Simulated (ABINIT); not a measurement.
# MgO (Fm-3m): G0W0 in ABINIT against the wavefunction cutoff in GW, part 2 of 2

Aim: move the wavefunction cutoff in GW of a G0W0 run on MgO (Fm-3m) over a wide range.

ABINIT 10.8.3; PBE and many-body steps on it, plane waves. Known limits of the many-body steps: not at the basis limit; coarse k mesh.

So far. Step 2 (Screening, 4×4×4 mesh, 21 bands, screening to 130.6 eV): Local fields lower ε∞ by 6 %. On a Γ-centred mesh this coarse the value itself is usually too large, while a short band sum pulls it down. Step 5 (19 Ha): The gap on the mesh goes from 4.89 eV to 7.09 eV, a correction of +2.20 eV.

## (7) 28.5 Ha

This step: G0W0 on PBE, plane waves, norm-conserving pseudopotentials.

run.abi reads:

```
acell 3*1.0 Angstrom
rprim 
  -0.000000000000 2.097001392700 2.097001392700
  2.097001392700 -0.000000000000 2.097001392700
  2.097001392700 2.097001392700 -0.000000000000
ntypat 2
znucl 12 8
natom 2
typat 1 2
xred 
  0.000000000000 0.000000000000 0.000000000000
  0.500000000000 0.500000000000 0.500000000000
pp_dirpath "pseudos"
pseudos "Mg.upf, O.upf"
ecut 38
ngkpt 4 4 4
nshiftk 1
shiftk 0 0 0
kptopt 1
chksymbreak 0
istwfk *1
occopt 1
irdwfk 1
optdriver 4
nband 21
gwcalctyp 0
ecutsigx 28.5
symsigma 1
nkptgw 1
kptgw 
  0.0000000000 0.0000000000 0.0000000000
bdgw 
  6 12
ecuteps 4.8
irdscr 1
ppmodel 1
ecutwfn 28.5
indata_prefix "in"
outdata_prefix "out"
tmpdata_prefix "tmp"
```

On the command line:

```console
$ OMP_NUM_THREADS=1 mpirun -n 4 abinit run.abi > log
```

The program printed:

```text
.Version 10.8.3 of ABINIT. v10.8.2 released Aug 2026.

 Symmetries : space group Fm -3 m (#225); Bravais cF (face-center cubic)
[... echo of the input left out ...]
== DATASET  1 ==================================================================
-   mpi_nproc: 4, omp_nthreads: 1 (-1 if OMP is not activated)

--- !DatasetInfo
iteration_state: {dtset: 1, }
dimensions: {natom: 2, nkpt: 8, mband: 21, nsppol: 1, nspinor: 1, nspden: 1, mpw: 934, }
cutoff_energies: {ecut:  28.5, pawecutdg:  -1.0, }
[...]
10  20.877  -9.628  -3.702  -3.771   0.866  -0.155  -7.762   1.866  22.743
       11  20.877  -9.628  -3.702  -3.771   0.866  -0.155  -7.762   1.866  22.743
       12  20.877  -9.628  -3.702  -3.771   0.866  -0.155  -7.762   1.866  22.743

== END DATASET(S) ==============================================================
================================================================================

 -outvars: echo values of variables after computation  --------
           etotal      0.0000000000E+00
            nband          21
             nkpt           8
          spgroup         225
 [... the other variables as echoed above ...]

 Calculation completed.
```

Elapsed: 2.7 s, on 4 MPI ranks of Arm Neoverse N1, shared host; peak memory 0.08 GiB; 10 s of CPU time.

This step gave:

- G0W0 gap on the points computed: 7.066 eV
- starting gap on the mesh: 4.895 eV
- k of the valence top: 0, 0, 0
- k of the conduction bottom: 0, 0, 0
- least direct G0W0 gap on the computed points: 7.066 eV

Against the run before, the gap moves by −0.024 eV.

## (8) Screening, 4×4×4 mesh, 21 bands, screening to 130.6 eV

This step: RPA screening on PBE, plane waves, norm-conserving pseudopotentials.

Changes to run.abi since step 7:

```diff
@@ -23,16 +23,8 @@
 irdwfk 1
-optdriver 4
+optdriver 3
 nband 21
-gwcalctyp 0
-ecutsigx 28.5
-symsigma 1
-nkptgw 1
-kptgw 
-  0.0000000000 0.0000000000 0.0000000000
-bdgw 
-  6 12
 ecuteps 4.8
-irdscr 1
-ppmodel 1
-ecutwfn 28.5
+inclvkb 2
+awtr 1
+symchi 1
 indata_prefix "in"
```

The program printed:

```text
.Version 10.8.3 of ABINIT. v10.8.2 released Aug 2026.

 Symmetries : space group Fm -3 m (#225); Bravais cF (face-center cubic)
[... echo of the input left out ...]
== DATASET  1 ==================================================================
-   mpi_nproc: 4, omp_nthreads: 1 (-1 if OMP is not activated)

--- !DatasetInfo
iteration_state: {dtset: 1, }
dimensions: {natom: 2, nkpt: 8, mband: 21, nsppol: 1, nspinor: 1, nspden: 1, mpw: 1411, }
cutoff_energies: {ecut:  38.0, pawecutdg:  -1.0, }
[...]
--------------------------------------------------------------------------------
[... chi0 elements left out ...]
 For q-point:  0.000010 0.000020 0.000030
  dielectric constant =   3.1408
  dielectric constant without local fields =   3.3317

  Average fulfillment of the sum rule on Im[epsilon] for q-point    1 :     19.41  [%]
[... wings left out ...]
  q-point number  2        q = ( 0.250000, 0.000000, 0.000000) [r.l.u.]
--------------------------------------------------------------------------------
[... chi0 elements left out ...]
  Average fulfillment of the sum rule on Im[epsilon] for q-point    2 :     39.94  [%]

 [... 6 further q-points ...]
```

Run time: 5.1 s. Hardware: 4 MPI ranks; peak memory 0.35 GiB.

Numbers from this step:

```
ε∞ with local fields, on this mesh, along the program's q direction : 3.141
the same without local fields                                       : 3.332
plasma frequency                                                    : 34.59 eV
plane waves in the screening matrix                                 : 59
```

## (9) 38 Ha

This step: G0W0 on PBE, plane waves, norm-conserving pseudopotentials.

Changes to run.abi since step 8:

```diff
@@ -23,8 +23,15 @@
 irdwfk 1
-optdriver 3
+optdriver 4
 nband 21
+gwcalctyp 0
+ecutsigx 38
+symsigma 1
+nkptgw 1
+kptgw 
+  0.0000000000 0.0000000000 0.0000000000
+bdgw 
+  6 12
 ecuteps 4.8
-inclvkb 2
-awtr 1
-symchi 1
+irdscr 1
+ppmodel 1
 indata_prefix "in"
```

The program printed:

```text
.Version 10.8.3 of ABINIT. v10.8.2 released Aug 2026.

 Symmetries : space group Fm -3 m (#225); Bravais cF (face-center cubic)
[... echo of the input left out ...]
== DATASET  1 ==================================================================
-   mpi_nproc: 4, omp_nthreads: 1 (-1 if OMP is not activated)

--- !DatasetInfo
iteration_state: {dtset: 1, }
dimensions: {natom: 2, nkpt: 8, mband: 21, nsppol: 1, nspinor: 1, nspden: 1, mpw: 1411, }
cutoff_energies: {ecut:  38.0, pawecutdg:  -1.0, }
[...]
10  20.877  -9.636  -3.703  -3.771   0.866  -0.155  -7.764   1.872  22.749
       11  20.877  -9.636  -3.703  -3.771   0.866  -0.155  -7.764   1.872  22.749
       12  20.877  -9.636  -3.703  -3.771   0.866  -0.155  -7.764   1.872  22.749

== END DATASET(S) ==============================================================
================================================================================

 -outvars: echo values of variables after computation  --------
           etotal      0.0000000000E+00
            nband          21
             nkpt           8
          spgroup         225
 [... the other variables as echoed above ...]

 Calculation completed.
```

It took 2.9 s on 4 MPI ranks; peak memory 0.1 GiB; 11 s of CPU time.

This step gave:

* G0W0 gap on the points computed: 7.085 eV
* starting gap on the mesh: 4.895 eV
* k of the valence top: 0, 0, 0
* k of the conduction bottom: 0, 0, 0
* least direct G0W0 gap on the computed points: 7.085 eV

Against the run before, the gap moves by +0.019 eV.

## (10) The runs together

Times are wall times on 4 MPI ranks of Arm Neoverse N1, shared host, good to a factor of about two. A run's time includes the screening step that it read.

```tsv
run	mesh	bands	screening cutoff (eV)	DFT gap (eV)	gap on the mesh (eV)	direct (eV)	ε∞ used	time
11.4 Ha	4×4×4	21	130.6	4.895	7.088	7.088	3.32	5.2 s
19 Ha	4×4×4	21	130.6	4.895	7.090	7.090	3.18	5.4 s
28.5 Ha	4×4×4	21	130.6	4.895	7.066	7.066	3.14	6 s
38 Ha	4×4×4	21	130.6	4.895	7.085	7.085	3.14	8 s
```

## (11) Results

```yaml
11p4_ha: 7.088 eV
19_ha: 7.090 eV
28p5_ha: 7.066 eV
38_ha: 7.085 eV
known_limits: not at the basis limit; coarse k mesh
```

**Reading.** The setting moved: wavefunction cutoff in GW. From 11.4 Ha to 38 Ha the gap moves by −0.003 eV. The last step still moves it by +0.019 eV. Bands and screening cutoff are coupled, so a series along one setting does not show full convergence. The exchange cutoff follows the wavefunction cutoff here. Bands and cutoff are finite, so the gap is not at the basis limit. The miss can reach some tenths of an eV and take either sign; the mesh is an error of its own. In the G0W0 runs levels were corrected at 1 k point alone, so a gap called «on the mesh» is the least over those, and an edge elsewhere would be missed. The 4×4×4 mesh is coarse for this cell, which bears on the long-range parts of exchange and screening.

[Paths, hosts, dates, memory and timing lines, banners, echoed tables and standing remarks are left out of the program output.]

[Logs are printed without paths, hosts, clocks, repeated set-up lines and the standing remarks that a program may print on its own settings, such as how far it seeks lower states.]

[Runs of the session that timed out or met a known fault of the program may be left out.]

[Hosts, paths, dates, database ids (printed as entryN), source tags and the programs' standing remarks are cut or masked in the printed files.]

[G0W0 gaps are taken among the corrected bands and points alone; a level outside them can change the order at an edge.]

[Where the unnamed code stands beside ABINIT at settings called matched, ABINIT's density can come from a denser mesh and the files from another edition; pairs whose starting gaps differed by over 0.03 eV were left out, so agreement reads better than it is.]
